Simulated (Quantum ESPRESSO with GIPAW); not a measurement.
# Be3N2: how strain moves the 15N line

GIPAW runs (PBEsol, plane-wave PAW from pslibrary 1.0.0 recipes, cutoffs 55 and 340 Ry, one 9×9×3 mesh for all shielding runs; Quantum ESPRESSO with GIPAW, a patched development version; no spin-orbit coupling, no macroscopic shape term) on Be3N2, space group P6_3/mmc before straining. The cell below is strained equally along all axes, and the atoms are relaxed in pw.x at each strain, zero included.

```xyz
10
Lattice="2.8417 0.0000 0.0000 -1.4208 2.4610 0.0000 0.0000 0.0000 9.7468" Properties=species:S:1:pos:R:3 pbc="T T T"
N     1.4208    0.8203    7.3101
N     0.0000    1.6406    2.4367
N     0.0000    0.0000    4.8734
N     0.0000    0.0000    0.0000
Be    0.0000    0.0000    7.3101
Be    0.0000    0.0000    2.4367
Be    0.0000    1.6406    4.1099
Be    1.4208    0.8203    8.9833
Be    1.4208    0.8203    5.6369
Be    0.0000    1.6406    0.7635
```

The cell is a computed entry of the Materials Project; it need not be the form that is stable at ambient conditions.

The bonds are those of N(2) (atom 3; bound to Be6). One row is withheld.

```
strain (%)  mean bond (Å)  σ_iso N(1) (ppm)  σ_iso N(2) (ppm)  σ_iso Be(1) (ppm)  σ_iso Be(2) (ppm)  span N(2) (ppm)
        -2         1.7722            154.06            219.81             83.715             91.254             25.4
      -1.5         1.7816            152.47            217.12             83.837             91.274             24.5
        -1         1.7909            150.85            214.38             83.956             91.293             23.5
         0         1.8096            147.51            208.76             84.183             91.326             21.6
      +0.5         1.8188            145.79            205.89             84.288             91.341             20.7
        +1         1.8284                 ?                 ?                  ?                  ?                ?
        +2         1.8471            140.47            196.89             84.604             91.375             17.6
```

**Task.** Fit σ_iso of N(2) against strain, judge whether a straight line is enough, and predict the withheld row at +1 %.

1. With n = 6: Σx = -2.000, Σy = 1262.85, Σx² = 11.5000, Σxy = -482.955.

2. Slope b = (nΣxy − ΣxΣy)/(nΣx² − (Σx)²) = -5.72 ppm per %, intercept a = (Σy − bΣx)/n = 208.57 ppm.

3. Residuals (run less line), in the order of the table: -0.20, -0.03, +0.09, +0.19, +0.18, -0.23 ppm. They bend in one sense; the largest is 1.0 % of the range of σ, so a line serves for most purposes and a parabola takes up the rest: σ = 208.77 − 5.728 x − 0.104 x², with residuals of 0.01 ppm or less.

4. At +1 % (inside the fitted range) the line gives 202.84 ppm and the parabola 202.93 ppm.

5. The run gives:

```
strain (%)  mean bond (Å)  σ_iso N(1) (ppm)  σ_iso N(2) (ppm)  σ_iso Be(1) (ppm)  σ_iso Be(2) (ppm)  span N(2) (ppm)
        +1         1.8284            144.06            202.93             84.400             91.354             19.7
```

Prediction less run: the line misses by -0.09 ppm, the parabola hits it to the digits shown. By the parabola, a strain of +1 % changes σ of N(2) by -5.83 ppm and one of −1 % by +5.62 ppm; the mean slope is -5.72 ppm per %, or 3.1 ppm for 0.01 Å of mean bond length. The shift moves the opposite way, scaled by the slope of a reference line. Over the table σ of N(1) goes from 154.06 to 140.47 ppm. Over the table σ of Be(1) goes from 83.72 to 84.60 ppm. Over the table σ of Be(2) goes from 91.25 to 91.38 ppm. Zero strain is the database's lattice with relaxed atoms, not this functional's rest cell, and neither cutoff nor mesh was tested for the slopes. The omitted shape term, common to all sites, changes with strain too. This build of gipaw.x prints that it is not audited and that its numbers are no references by themselves. The relaxations ran on cheaper settings and stop at small residual forces, which adds noise that small residuals can't be told from. pw.x warned of eigenvalues not converged in some cycles of these runs, which then met the threshold.

Measured cost of this study's runs, whether or not they are used above (PBEsol, Be3N2, 10 atoms, k-mesh 9×9×3, cutoff 55 Ry), all on 4 MPI ranks of Arm Neoverse V1, shared host:

| program | run | runs | wall time |
| --- | --- | --- | --- |
| Quantum ESPRESSO's pw.x | SCF | 7 | 32 to 52 s each |
| Quantum ESPRESSO's gipaw.x | NMR shieldings | 7 | 2.7 to 2.9 min each |

Each time is that of one step. Some steps read the files of earlier runs, which need not all be listed here.

[Banner, clock, file and message-heading lines were taken out of the pw.x and gipaw.x logs.]

[Logs are printed without paths, hosts, clocks, repeated set-up lines and the standing remarks that a program may print on its own settings, such as how far it seeks lower states.]

[Hosts, paths, dates, database ids (printed as entryN), source tags and the programs' standing remarks are cut or masked in the printed files.]

[This study's Quantum ESPRESSO runs used a patched development version (8.0dev).]
